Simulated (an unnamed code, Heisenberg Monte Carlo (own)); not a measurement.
**From J_ij to an ordering temperature, by hand: YMn2Si2**

The couplings of YMn2Si2 come from one DFT run. What ordering temperature do they give in mean field, and can the program's values be reproduced by hand?

Method: PBEsol; plane-wave spin-polarised DFT, collinear, PAW, exchange couplings from one run's states; PAW set soft_1, in the unnamed code.

The database entry behind the starting cell has ideal inner coordinates that were not refined, so it need not match the best structure at ambient conditions.

In doubt: couplings from runs with rigid moments are approximate, which bears on exchange couplings and what follows from them.

### 1. The starting structure

Symmetry: I4/mmm, No. 139, tetragonal system. The conventional cell has a = 3.924 Å, b = 3.924 Å, c = 10.457 Å, α = 90.00°, β = 90.00°, γ = 90.00°. Nearest to Y lie 8 Si at 3.07 Å and 8 Mn at 3.27 Å. Mn has 4 Si at 2.36 Å and 4 Mn at 2.77 Å and 4 Y at 3.27 Å nearest. Si has 4 Mn at 2.36 Å and 1 Si at 2.61 Å and 4 Y at 3.07 Å nearest. Farther neighbours are not listed.

### 2. Given

Input file input.yaml:

```yaml
crystal:
  lattice:
    - [-3.924, 3.924, 10.457]
    - [0.0, 0.0, 10.457]
    - [0.0, 3.924, 0.0]
  atoms:
    - { symbol: "Y", position: [0.0, 0.0, 0.0] }
    - { symbol: "Y", position: [0.5, 0.0, 0.0] }
    - { symbol: Mn, position: [0.0, 0.25, 0.5], spin: 1.8 }
    - { symbol: Mn, position: [0.5, 0.25, 0.5], spin: -1.8 }
    - { symbol: Mn, position: [0.5, 0.75, 0.5], spin: 1.8 }
    - { symbol: Mn, position: [0.0, 0.75, 0.5], spin: -1.8 }
    - { symbol: Si, position: [0.0, 0.375, 0.0] }
    - { symbol: Si, position: [0.5, 0.375, 0.0] }
    - { symbol: Si, position: [0.0, 0.625, 0.0] }
    - { symbol: Si, position: [0.5, 0.625, 0.0] }
magnetization:
  spin_polarized: true
kpoints:
  mp_grid: { grid: [7, 14, 14] }
  band_path:
    path:
      - [0.0, 0.0, 0.0]
      - [0.5, 0.0, 0.5]
      - [0.0, 0.0, 0.5]
      - [0.0, 0.0, 0.0]
      - [0.5, 0.5, 0.0]
      - [1.0, 0.5, 0.5]
      - [0.5, 0.5, 0.5]
    npoints: 11
hamiltonian:
  xc: pbesol
  pseudopotentials: { kind: paw, paw: { folder: soft_1 }, xc_functional: pbe }
scf:
  occupations: { method: fermi_dirac, width: 0.1 }
  lower_state_search: "off"
output:
  write_bands: true
  eigenstates:
    nscf_kmesh: { grid: [7, 14, 14] }
    top_band: c98
    exchange_couplings: { magnetic: [{ species: Mn }] }
checkpoint:
  read: ground.run
```

The run is started by

```bash
$ dft run input.yaml --threads 4 --pin off --max-ram 8192MiB --backend cpu --events-out ev --progress --plain --runs-dir out
```

Numbers of over 12 decimals in the logs are rounded to 6 here.

What it wrote:

```text
[...]
k-point 0 ↑: bands = [... 45 lower, 12.1088, 12.1802, 12.2480, 12.2762, 12.2762, 13.1402, 13.7105, 13.7105, ... 11 higher]
  k-point 1 ↑: bands = [... 45 lower, 12.0986, 12.1325, 12.2036, 12.2992, 12.4927, 13.2190, 13.6845, 13.7651, ... 11 higher]
  k-point 2 ↑: bands = [... 45 lower, 11.8666, 12.0816, 12.2705, 12.4928, 12.5106, 13.2966, 13.5911, 13.6558, ... 11 higher]
  k-point 143 ↓: bands = [... 45 lower, 11.3989, 12.0799, 12.0799, 12.8060, 12.8060, 12.9544, 12.9544, 13.2693, ... 11 higher]
[key lines of the parts left out:]
SCF converged after 3 iterations
Magnetization: -0.0000 μB (49.0000 up, 49.0000 down)
Free energy (F): -25557.739728 eV
Fermi energy:    12.493348 eV
```

Run time: 3.8 min. Hardware: 4 threads of Intel Xeon Platinum 8488C (Sapphire Rapids), shared host; peak memory 3.8 GiB.

No rotation is typed; constrained moments failed or did not fit here, and the run fell back to rigid ones.

This run about the antiferromagnetic state, at rigid moments, gave the couplings below. The convention is E = −Σ J_ij e_i·e_j over ordered pairs of unit vectors, so every pair counts twice and J > 0 favours parallel moments. The Mn atoms that carry the moments see the same couplings, so one of them stands for all; s is +1 for neighbours whose moment is parallel in this state and −1 for opposed ones.

| distance (Å) | neighbours z | s | J (meV) |
| --- | --- | --- | --- |
| 2.77 | 4 | +1 | 10 |
| 3.92 | 4 | +1 | 7.74 |
| 5.23 | 2 | -1 | -0.174 |
| 5.55 | 4 | +1 | -0.267 |
| 5.92 | 8 | -1 | 1.32 |
| 6.20 | 8 | +1 | 0.759 |
| 6.54 | 4 | -1 | -2.78 |
| 6.54 | 4 | -1 | -0.377 |
| 7.62 | 8 | -1 | -0.0766 |
| 7.85 | 4 | +1 | 0.0847 |
| 8.11 | 16 | -1 | -0.00539 |
| 8.32 | 4 | +1 | 0.422 |

Shells beyond 8.32 Å are left out: from this cut on the running sum stays, over the next shells, within 2.5 % of the sum out to 9.8 Å, so closeness to the program's value is partly built in; the exercise shows the formula.

### 3. Mean-field temperature

Replace the neighbours of one spin by their thermal mean, ⟨e_j⟩ = s_j m ẑ. Since each pair enters the energy twice, the spin feels E = −h e_z with h = 2 J₀ m and J₀ = Σ z s J. A classical unit vector in this field has m = L(h/k_BT), and the Langevin function starts as L(x) ≈ x/3. A solution with m ≠ 0 first appears where 2 J₀/(3 k_BT) = 1.

| distance (Å) | z × s × J | term (meV) | running J₀ (meV) | 2 J₀/3k_B (K) |
| --- | --- | --- | --- | --- |
| 2.77 | 4 × (+1) × (10) | 40 | 40 | 309 |
| 3.92 | 4 × (+1) × (7.74) | 31.0 | 71.0 | 549 |
| 5.23 | 2 × (-1) × (-0.174) | 0.348 | 71.3 | 552 |
| 5.55 | 4 × (+1) × (-0.267) | -1.07 | 70.2 | 543 |
| 5.92 | 8 × (-1) × (1.32) | -10.6 | 59.7 | 462 |
| 6.20 | 8 × (+1) × (0.759) | 6.07 | 65.8 | 509 |
| 6.54 | 4 × (-1) × (-2.78) | 11.1 | 76.9 | 595 |
| 6.54 | 4 × (-1) × (-0.377) | 1.51 | 78.4 | 606 |
| 7.62 | 8 × (-1) × (-0.0766) | 0.613 | 79.0 | 611 |
| 7.85 | 4 × (+1) × (0.0847) | 0.339 | 79.3 | 614 |
| 8.11 | 16 × (-1) × (-0.00539) | 0.0862 | 79.4 | 614 |
| 8.32 | 4 × (+1) × (0.422) | 1.69 | 81.1 | 627 |

With k_B = 0.08617 meV/K: T = 2 × 81.11 / (3 × 0.08617) = 627 K. The program, summing all shells, gives 639 K.

### 4. Energies of other orders

The energy of a collinear order is −Σ z s J a spin, with the signs s of that order. Summed by program over every pair out to 9.8 Å, against the free energies of self-consistent runs at a smearing of 0.1 eV (meV a magnetic atom, above «antiferro q=(1/2,1/2,1/2) +−+−»; q in fractions of the reciprocal vectors of the smallest cell):

| typed order | from the couplings | self-consistent | largest moment (μB) |
| --- | --- | --- | --- |
| ferro ++ | 7.64 | 10.2 | 1.79 |
| antiferro q=(0,1/2,0) +−+− | 90.0 | 88.8 | 1.83 |
| antiferro +− | 73.4 | 146 | 1.87 |
| antiferro q=(1/2,1/2,1/2) +−−+ | 125 | 159 | 1.85 |

### 5. Results

- J₀ from the table: 81.1 meV
- mean-field temperature by hand: 627 K
- mean-field temperature of the program: 639 K

**Reading.** The table gives J₀ = 81.1 meV and a mean-field temperature of 627 K, 1.8 % from the program's value. Summed by distance, the neighbours at 2.77 Å support the order most, with 40 meV. The negative terms, 2 of 12, work against the order and lower J₀ by 11.6 meV together. The couplings miss the energies of the other orders by up to 50 %; leaving out the last 1 Å of pairs moves the sums by up to 2.59 meV. Fluctuations lower the estimate: 446 K by Tyablikov, 444 K by Monte Carlo (own code), smoothed heat-capacity peak and 477 K by its susceptibility peak, against 639 K in mean field.

Caveats: In sibling runs with other settings (strain; 6 of 6 at rigid moments) the mean-field temperature, where this order stays the lowest by its couplings, runs from 535 to 679 K; it is not, or not firmly, in 1 (isotropic strain +4 %). This exercise is set only for crystals whose listed pairs give the program's mean-field value within 4 %, so that agreement is no test of the method. Temperatures are for classical spins of fixed length. Couplings at rigid moments can miss size and sign. The cell is a database entry; whether it is the phase that this substance takes at low temperature was not checked, so the results belong to this structure alone. The program's own search for lower states was off in the run that this rests on.

[Logs and program files are shortened in this print: banners, set-up blocks, solver, clock and traceback lines can be left out without a mark of their own.]

[Logs are printed without paths, hosts, clocks, repeated set-up lines and the standing remarks that a program may print on its own settings, such as how far it seeks lower states.]

[Hosts, paths, dates, database ids (printed as entryN), source tags and the programs' standing remarks are cut or masked in the printed files.]

[Where a cell is said to come from a database of computed structures, the database is the Materials Project.]
